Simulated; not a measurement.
# F_O in MgO (Fm-3m), charge −1

Aim: the structure, spin and electronic states of F_O in MgO (Fm-3m) with charge −1. The model is a cell of 54 host atoms with 1 O taken out and 1 F put in.

Calculated with an electronic-structure code; plane-wave PAW DFT, r2SCAN; relaxation and single points of a defect supercell at fixed charge in a uniform background.

## Step 1: Set-up

The cell holds 54 atoms: 27 Mg, 26 O and 1 F. Cell: a = 8.925 Å, b = 8.925 Å, c = 8.925 Å, α = 60.0°, β = 60.0°, γ = 60.0°. It derives from MgO (space group Fm-3m). Nearest the centre at fractional (0.500, 0.500, 0.500): F28 at 0.00 Å, Mg51 at 2.10 Å, Mg47 at 2.10 Å, Mg35 at 2.10 Å, Mg45 at 2.10 Å, Mg29 at 2.10 Å, Mg33 at 2.10 Å, O30 at 2.98 Å. The cell carries charge −1.

Coordinates:

```xyz
54
Lattice="0.0000 6.3112 6.3112 6.3112 0.0000 6.3112 6.3112 6.3112 0.0000" Properties=species:S:1:pos:R:3 pbc="T T T"
Mg    0.0000    0.0000    0.0000
O     2.1037    2.1037    2.1037
Mg    2.1037    2.1037    0.0000
O     4.2075    4.2075    2.1037
Mg    4.2075    4.2075    0.0000
O     6.3112    6.3112    2.1037
Mg    2.1037    0.0000    2.1037
O     4.2075    2.1037    4.2075
Mg    4.2075    2.1037    2.1037
O     6.3112    4.2075    4.2075
Mg    6.3112    4.2075    2.1037
O     8.4150    6.3112    4.2075
Mg    4.2075    0.0000    4.2075
O     6.3112    2.1037    6.3112
Mg    6.3112    2.1037    4.2075
O     8.4150    4.2075    6.3112
Mg    8.4150    4.2075    4.2075
O    10.5187    6.3112    6.3112
Mg    0.0000    2.1037    2.1037
O     2.1037    4.2075    4.2075
Mg    2.1037    4.2075    2.1037
O     4.2075    6.3112    4.2075
Mg    4.2075    6.3112    2.1037
O     6.3112    8.4150    4.2075
Mg    2.1037    2.1037    4.2075
O     4.2075    4.2075    6.3112
Mg    4.2075    4.2075    4.2075
F     6.3112    6.3112    6.3112
Mg    6.3112    6.3112    4.2075
O     8.4150    8.4150    6.3112
Mg    4.2075    2.1037    6.3112
O     6.3112    4.2075    8.4150
Mg    6.3112    4.2075    6.3112
O     8.4150    6.3112    8.4150
Mg    8.4150    6.3112    6.3112
O    10.5187    8.4150    8.4150
Mg    0.0000    4.2075    4.2075
O     2.1037    6.3112    6.3112
Mg    2.1037    6.3112    4.2075
O     4.2075    8.4150    6.3112
Mg    4.2075    8.4150    4.2075
O     6.3112   10.5187    6.3112
Mg    2.1037    4.2075    6.3112
O     4.2075    6.3112    8.4150
Mg    4.2075    6.3112    6.3112
O     6.3112    8.4150    8.4150
Mg    6.3112    8.4150    6.3112
O     8.4150   10.5187    8.4150
Mg    4.2075    4.2075    8.4150
O     6.3112    6.3112   10.5187
Mg    6.3112    6.3112    8.4150
O     8.4150    8.4150   10.5187
Mg    8.4150    8.4150    8.4150
O    10.5187   10.5187   10.5187
```

Known beforehand: the electronic dielectric constant, 3.24, and the static one, 10.37, from a response run on this crystal (DFPT, PBEsol) at that run's own cell.

The cell's shortest repeat is 8.9 Å.

## Step 2: Relaxing the atoms, r2SCAN

Random displacements of about 0.05 Å break the site symmetry at the start, so that the relaxation can reach a distorted minimum if there is one. Forces are taken at one point at (¼, ¼, ¼). The cell holds 1 electron more than the neutral one, with a uniform background that keeps it neutral on the whole.

The input, qm1.relax/input.yaml:

```yaml
crystal:
  lattice:
    - [0.0, 2.10374764, 2.10374764]
    - [2.10374764, 0.0, 2.10374764]
    - [2.10374764, 2.10374764, 0.0]
  atoms:
    - { symbol: Mg, position: [0.0, 0.0, 0.0] }
    - { symbol: O, position: [0.5, 0.5, 0.5] }
  supercell: [3, 3, 3]
  defects: [{ substitution: { at: 27, symbol: F } }]
total_charge: -1
basis:
  ecutwfc: 500
  xc_grid: 2
hamiltonian:
  xc: r2scan
  pseudopotentials: { kind: paw, paw: { folder: soft_1 } }
kpoints:
  mp_grid: { grid: [1, 1, 1], shift: [0.25, 0.25, 0.25] }
scf:
  occupations: { method: fixed }
  max_iter: 60
output:
  forces: true
  charged_corrections: { epsilon: 3.24, static_epsilon: 10.37 }
relax:
  f_tol: 0.02
  max_steps: 80
  random_displacement: { amplitude: 0.05, seed: 3302 }
checkpoint:
  write: "../qm1.relax.run"
  compress: false
  write_wavefunctions: true
  write_every: 100000
```

On the command line:

```console
dft run input.yaml --threads 4 --pin off --max-ram 7536MiB --backend cpu --events-out ev --progress --plain --runs-dir out
```

Numbers of over 12 decimals in the logs are rounded to 6 here.

The log of the run:

```text
[... repeated set-up lines and file paths are left out, and long positions are rounded to six places ...]
Engine: dft, aarch64-unknown-linux-gnu
Pseudopotentials: kind: paw
Pseudopotential: Mg, paw, valence charge 10, recommended cutoff 500 eV (meta_gga), soft_1/Mg.paw
Pseudopotential: O, paw, valence charge 6, recommended cutoff 500 eV (meta_gga), soft_1/O.paw
Pseudopotential: F, paw, valence charge 7, recommended cutoff 500 eV (meta_gga), soft_1/F.paw
Functional definition: r2SCAN
  parameter k0 = 0.174
  parameter k1 = 0.065
  parameter a1 = 4.9479
  exchange = r2scan_x(k0 = k0, k1 = k1, a1 = a1)
  correlation = r2scan_c
Crystal: 54 atoms, lattice volume = 502.776 Å³
Basis set: ecut = 500 eV, 12675 PW (Γ), exchange–correlation on 144×144×144 points (8 copies of the dense FFT grid, shifted against one another)
Bands: 271, of which v1, the nominal top of the filled ones, is band 217 counted from 1 (216 counted from 0)
Symmetry: 1 space group operations
k-points: 1
Non-local potential: Mg, projectors of the file, l = 0: 3, l = 1: 2, l = 2: 1
Non-local potential: O, projectors of the file, l = 0: 2, l = 1: 2, l = 2: 1
Non-local potential: F, projectors of the file, l = 0: 2, l = 1: 2, l = 2: 1
PAW form: soft (Blöchl's): semilocal exchange-correlation on the pseudo side does not see the compensation charge
PAW frozen core: Mg, regenerated for the run's functional (the file was generated under x = pbe(κ = 0.804, μ = 0.219515), c = pbe(β = 0.066725))
PAW frozen core: O, regenerated for the run's functional (the file was generated under x = pbe(κ = 0.804, μ = 0.219515), c = pbe(β = 0.066725))
PAW frozen core: F, regenerated for the run's functional (the file was generated under x = pbe(κ = 0.804, μ = 0.219515), c = pbe(β = 0.066725))
PAW one-centre angular grid: Mg, 302 points (default); XC on 224 Gauss nodes
PAW one-centre angular grid: O, 302 points (default); XC on 160 Gauss nodes
PAW one-centre angular grid: F, 302 points (default); XC on 160 Gauss nodes
Initial density: superposition of atomic densities (chi_scale 0.1, normalization cell, long waves kept (reshape's long-wave potential 0.24 eV rms))
Initial wavefunctions: pseudopotential atomic-orbital guess
Functional: x = r2scan, c = r2scan; τ floored in thin density (d = 2e-4 eV/Å³)
SCF iter   1: F=—  HF=-67674.573477 eV  |F-HF|=—  |Δ(HF+E_count)|=         —  Δρ=1.02e-1  dr2=4.55e1  dr2_τ=2.49e0  ethr=3.10e-3  ⟨swp⟩=4.0  Hψ=782  notcnv=0  defer=46
preconditioner: auto → Resta (q_TF=auto, 2.662 Å⁻¹)  ε∞=3.0  [insulator: Δε(μ)=2.019 eV  Ē_g=17.136 eV  n_scr=168 (ndim 8)  ℏωp=24.5 eV  f_vac=0.000  ε∞_Penn≈3.0]
SCF iter   2: F=—  HF=-67674.056207 eV  |F-HF|=—  |Δ(HF+E_count)|=   5.17e-1  Δρ=4.70e-2  dr2=6.88e0  dr2_τ=6.53e-1  ethr=3.10e-3  ⟨swp⟩=4.0  Hψ=578  notcnv=0  defer=50
SCF iter   3: F=—  HF=-67675.724533 eV  |F-HF|=—  |Δ(HF+E_count)|=    1.67e0  Δρ=2.10e-2  dr2=1.69e0  dr2_τ=1.13e-1  ethr=1.58e-3  ⟨swp⟩=2.0  Hψ=401  notcnv=0  defer=52
SCF iter   4: F=—  HF=-67676.723848 eV  |F-HF|=—  |Δ(HF+E_count)|=   9.99e-1  Δρ=3.79e-3  dr2=5.32e-2  dr2_τ=4.54e-3  ethr=3.90e-4  ⟨swp⟩=3.0  Hψ=486  notcnv=0  defer=52
SCF iter   5: F=—  HF=-67676.758720 eV  |F-HF|=—  |Δ(HF+E_count)|=   3.49e-2  Δρ=9.20e-4  dr2=2.96e-3  dr2_τ=3.21e-4  ethr=1.23e-5  ⟨swp⟩=3.0  Hψ=337  notcnv=0  defer=52
SCF iter   6: F=—  HF=-67676.760899 eV  |F-HF|=—  |Δ(HF+E_count)|=   2.18e-3  Δρ=5.09e-4  dr2=8.57e-4  dr2_τ=1.11e-4  ethr=6.82e-7  ⟨swp⟩=2.0  Hψ=382  notcnv=0  defer=52
SCF iter   7: F=—  HF=-67676.760934 eV  |F-HF|=—  |Δ(HF+E_count)|=   3.47e-5  Δρ=8.89e-5  dr2=2.10e-5  dr2_τ=3.55e-6  ethr=1.97e-7  ⟨swp⟩=2.0  Hψ=334  notcnv=0  defer=52
SCF iter   8: F=-67676.760964 eV  HF=-67676.760964 eV  |F-HF|=1.61e-7  |Δ(HF+E_count)|=   3.02e-5  Δρ=2.51e-5  dr2=1.92e-6  dr2_τ=2.74e-7  ethr=2.30e-9  ⟨swp⟩=4.0  Hψ=818  notcnv=0
SCF 1 converged in 8 iterations: F = -67676.760964 eV  dr2 = 1.92e-6
  greatest PAW one-centre occupation: 1.000 electrons in one spin orbital (limit 2), on the Mg atom at site 42 (counted from 0), in its partial waves of l = 0
relax step   1: F+E_penalty+E_count = -67676.76096385 eV  Δ(F+E_penalty+E_count) = +0.000e0 eV  max|allowed force component| = 2.095e0 eV/Å  Δτ_max = 0.0000 Å  (8 SCF iters, dr2 threshold 1.00e-5 eV, accepted)
[... the SCF cycles and remarks between the steps are left out from here to the last step ...]
relax step   2: F+E_penalty+E_count = -67677.57223971 eV  Δ(F+E_penalty+E_count) = -8.113e-1 eV  max|allowed force component| = 8.848e-1 eV/Å  Δτ_max = 0.0810 Å  (6 SCF iters, dr2 threshold 1.00e-4 eV, accepted)
relax step   3: F+E_penalty+E_count = -67677.85382908 eV  Δ(F+E_penalty+E_count) = -2.816e-1 eV  max|allowed force component| = 4.404e-1 eV/Å  Δτ_max = 0.1525 Å  (6 SCF iters, dr2 threshold 4.89e-5 eV, accepted)
relax step   4: F+E_penalty+E_count = -67677.95072650 eV  Δ(F+E_penalty+E_count) = -9.690e-2 eV  max|allowed force component| = 2.402e-2 eV/Å  Δτ_max = 0.1688 Å  (5 SCF iters, dr2 threshold 3.46e-5 eV, accepted)
relax step   5: F+E_penalty+E_count = -67677.95073070 eV  Δ(F+E_penalty+E_count) = -4.191e-6 eV  max|allowed force component| = 2.358e-2 eV/Å  Δτ_max = 0.0000 Å  (4 SCF iters, accepted)
SCF iter   1: F=—  HF=-67677.950344 eV  |F-HF|=—  |Δ(HF+E_count)|=         —  Δρ=3.37e-4  dr2=4.16e-4  dr2_τ=3.62e-3  ethr=1.42e-6  ⟨swp⟩=5.0  Hψ=485  notcnv=0  defer=52
SCF iter   2: F=—  HF=-67677.950590 eV  |F-HF|=—  |Δ(HF+E_count)|=   2.45e-4  Δρ=1.42e-4  dr2=8.16e-5  dr2_τ=5.92e-6  ethr=9.60e-8  ⟨swp⟩=2.0  Hψ=401  notcnv=0  defer=52
SCF iter   3: F=—  HF=-67677.951171 eV  |F-HF|=—  |Δ(HF+E_count)|=   5.81e-4  Δρ=3.18e-5  dr2=3.55e-6  dr2_τ=4.90e-7  ethr=1.88e-8  ⟨swp⟩=2.0  Hψ=334  notcnv=0  defer=46
SCF iter   4: F=—  HF=-67677.951172 eV  |F-HF|=—  |Δ(HF+E_count)|=   1.20e-6  Δρ=1.07e-5  dr2=3.64e-7  dr2_τ=4.87e-8  ethr=8.18e-10  ⟨swp⟩=2.0  Hψ=415  notcnv=0  defer=46
SCF iter   5: F=-67677.951172 eV  HF=-67677.951172 eV  |F-HF|=6.05e-9  |Δ(HF+E_count)|=   3.39e-9  Δρ=3.81e-6  dr2=4.90e-8  dr2_τ=5.42e-9  ethr=2.30e-11  ⟨swp⟩=4.0  Hψ=818  notcnv=0
SCF 6 converged in 5 iterations: F = -67677.951172 eV  dr2 = 4.90e-8
relax step   6: F+E_penalty+E_count = -67677.95117212 eV  Δ(F+E_penalty+E_count) = -4.414e-4 eV  max|allowed force component| = 2.491e-3 eV/Å  Δτ_max = 0.0057 Å  (5 SCF iters, accepted)
NSCF: frozen V_eff on 1 k-points
the band table was solved once a step of the walk had ended and its energy, with any forces and stress, was formed, with the checks that follow a solve (1104 applications of the Hamiltonian). They found nothing against the state; [...]
iter 1 solved again at ethr=1.13e-11 eV; its pass at ethr=3.10e-3 eV (dr2=4.91e-8 eV) is discarded
SCF iter   1: F=—  HF=-67677.951172 eV  |F-HF|=—  |Δ(HF+E_count)|=         —  Δρ=3.81e-6  dr2=4.90e-8  dr2_τ=5.42e-9  ethr=1.13e-11  ⟨swp⟩=1.0  Hψ=753  notcnv=0
SCF iter   2: F=-67677.951172 eV  HF=-67677.951172 eV  |F-HF|=4.85e-9  |Δ(HF+E_count)|=   2.37e-9  Δρ=1.72e-6  dr2=1.07e-8  dr2_τ=1.06e-9  ethr=1.13e-11  ⟨swp⟩=3.0  Hψ=601  notcnv=0
SCF 7 converged in 2 iterations: F = -67677.951172 eV  dr2 = 1.07e-8
NSCF: frozen V_eff on 1 k-points
the band table was solved once a step of the walk had ended and its energy, with any forces and stress, was formed, with the checks that follow a solve (790 applications of the Hamiltonian). They found nothing against the state; [...]
SCF converged after 2 iterations
Free energy (F): -67677.951172 eV
Harris-Foulkes:  -67677.951172 eV  (|F-HF|=4.85e-9)
Internal energy: -67677.951172 eV  (E = F + TS)
E sigma→0 (E₀):  -67677.951172 eV
Fermi energy:    13.560628 eV
--- Per-component energies (eV) ---
  E_band       = -8447.579395
  E_kinetic    = 6659.422876
  E_local      = -45946.091738  (includes V_loc(G=0)·N_el)
  E_nonlocal   = 6699.905738
  E_hartree    = 15286.631403
  E_xc         = -2683.941523
  E_vxc        = -3869.265613  (∫ρ·V_xc dr)
  E_paw        = -12710.336654  (= ΣΔE_a)
  E_vpaw       = -2812.883722  (= ΣTr[D̂ρ^β])
  E_aug_tail   = 0.007691  (compensation charges beyond the density's cutoff)
  E_vtau       = 248.062653  (kinetic-family band-sum trace: ∫τ·v_τ [+ j·A + Jᵃ·Aᵃ] dr)
  E_ewald      = -34981.979486
  E_core_change = -1.569479  (= ΣΔE_core)
  E_smearing   = -0.000000  (= −TS)
  E_closure    = 0.000000  (closes the sum)
  E_deformation_potential = -18.321157  (in the stress; not in F)
  Σ components = -67677.951172   (vs F -67677.951172, Δ=0.00e0)
--- Forces (eV/Å), atoms counted from 1 ---
  atom   1  Mg    -0.00090447    -0.00153390     0.00114369
  atom   2  O      0.00028062    -0.00059019    -0.00110634
  [... 9 atoms left out ...]
  atom  12  O     -0.00001383    -0.00101581    -0.00018447
  [... 15 atoms left out ...]
  atom  28  F     -0.00061252    -0.00033240    -0.00004327
  atom  29  Mg     0.00017844     0.00068326     0.00042434
  atom  30  O     -0.00004927    -0.00025527     0.00076784
  [... 1 atom left out ...]
  atom  32  O     -0.00048179     0.00027167    -0.00115155
  atom  33  Mg     0.00011161     0.00083673     0.00084822
  [... 1 atom left out ...]
  atom  35  Mg    -0.00000991    -0.00027140     0.00018431
  [... 9 atoms left out ...]
  atom  45  Mg     0.00006458     0.00020001    -0.00001802
  [... 1 atom left out ...]
  atom  47  Mg    -0.00011547    -0.00009866    -0.00038442
  [... 3 atoms left out ...]
  atom  51  Mg     0.00001817    -0.00072579    -0.00019258
  [... 3 atoms left out ...]
  max |Σ_I F_I| component: 1.69e-2 eV/Å
--- Charged-cell corrections in eV (Makov–Payne, q = -1.000 e, ε = 10.370) ---
  F (periodic)     = -67677.951172  (uncorrected; the corrections below are reported, never added to it)
  E_corr1          = +0.252188  (monopole, q²α_M/2εL)
  F Makov-Payne    = -67677.698984  (F + E_corr1; no measured alignment; for a localised charge, not one spread in a band: unchecked)
  no potential alignment in this run, which stands beside a crystal: run the host's input off dft write-host-input, and read the two finished runs by dft place-levels (neither reads a slab, a wire or a sheet, whose cell leaves a vacuum)
--- Band table (eV) ---
  k-point 0: bands = ["-67.3939", "-67.3924", "-67.3923", "-67.3922", [... 263 left out ...] "21.2918", "21.2919", "21.3319", "21.3496"]
--- Relaxed structure (6 steps of the walk, 6 accepted, 0 SCFs on fresh bases) ---
  F+E_penalty+E_count = -67677.95117212 eV   max|allowed force component| = 2.491e-3 eV/Å
  atoms:
    - { symbol: Mg, position: [3.6135656248374075e-5, 9.585290628233163e-5, -0.000362] }
    - { symbol: O, position: [0.166538, 0.166593, 0.166116] }
    [... 9 atoms left out ...]
    - { symbol: O, position: [0.168419, 0.500095, 0.831263] }
    [... 15 atoms left out ...]
    - { symbol: F, position: [0.500033, 0.500120, 0.499650] }
    - { symbol: Mg, position: [0.326286, 0.326344, 0.673343] }
    - { symbol: O, position: [0.500040, 0.500101, 0.831361] }
    [... 1 atom left out ...]
    - { symbol: O, position: [0.500039, 0.831736, 0.168003] }
    - { symbol: Mg, position: [0.326282, 0.673806, 0.325888] }
    [... 1 atom left out ...]
    - { symbol: Mg, position: [0.326329, 0.673847, 0.673389] }
    [... 9 atoms left out ...]
    - { symbol: Mg, position: [0.673738, 0.326358, 0.325890] }
    [... 1 atom left out ...]
    - { symbol: Mg, position: [0.673788, 0.326388, 0.673391] }
    [... 3 atoms left out ...]
    - { symbol: Mg, position: [0.673786, 0.673844, 0.325933] }
    [... 3 atoms left out ...]
```

It took 72 s on 4 threads of Arm Neoverse V1, shared host; peak memory 1.5 GiB; 4.4 min of CPU time.

Step by step:

| step | energy less that of the first step (eV) | largest force component (eV/Å) |
| --- | --- | --- |
| 1 | 0.0000 | 2.0953 |
| 2 | -0.8113 | 0.8848 |
| 3 | -1.0929 | 0.4404 |
| 4 | -1.1898 | 0.0240 |
| 5 | -1.1898 | 0.0236 |
| 6 | -1.1902 | 0.0025 |

The atoms that moved most (Å, from the sites as typed, ahead of the random displacement, the mean shift of all atoms taken out):

| atom | dx | dy | dz | length |
| --- | --- | --- | --- | --- |
| Mg29 | 0.000 | 0.000 | -0.089 | 0.089 |
| Mg47 | 0.000 | 0.089 | 0.000 | 0.089 |
| Mg35 | 0.089 | 0.000 | 0.000 | 0.089 |
| Mg33 | 0.000 | -0.089 | 0.000 | 0.089 |
| Mg51 | 0.000 | 0.000 | 0.089 | 0.089 |
| Mg45 | -0.089 | 0.000 | 0.000 | 0.089 |
| O12 | -0.011 | 0.000 | 0.011 | 0.015 |
| O40 | 0.011 | -0.011 | 0.000 | 0.015 |

The largest force component ends at 0.0025 eV/Å, within the tolerance of 0.02 eV/Å. The energy fell by 1.19 eV, counted from the randomly displaced start.

Neighbours of F28 at the end:

| atom | distance (Å) |
| --- | --- |
| Mg35 | 2.193 |
| Mg51 | 2.193 |
| Mg47 | 2.193 |
| Mg33 | 2.193 |
| Mg45 | 2.193 |
| Mg29 | 2.193 |
| O12 | 2.960 |
| O16 | 2.960 |
| O32 | 2.960 |
| O24 | 2.960 |
| O40 | 2.960 |
| O44 | 2.960 |
| O34 | 2.961 |
| O30 | 2.961 |
| O46 | 2.961 |
| O10 | 2.961 |

[end of part 1 of 2]

[Logs are printed without paths, hosts, clocks, repeated set-up lines and the standing remarks that a program may print on its own settings, such as how far it seeks lower states.]

[Hosts, paths, dates, database ids (printed as entryN), source tags and the programs' standing remarks are cut or masked in the printed files.]

[A defect's name tells the site on which it was built; relaxed atoms can leave that site.]

[For some hosts the program warned that the k-mesh of the response run may be too coarse for force constants and the static dielectric constant; such warnings are not shown here.]
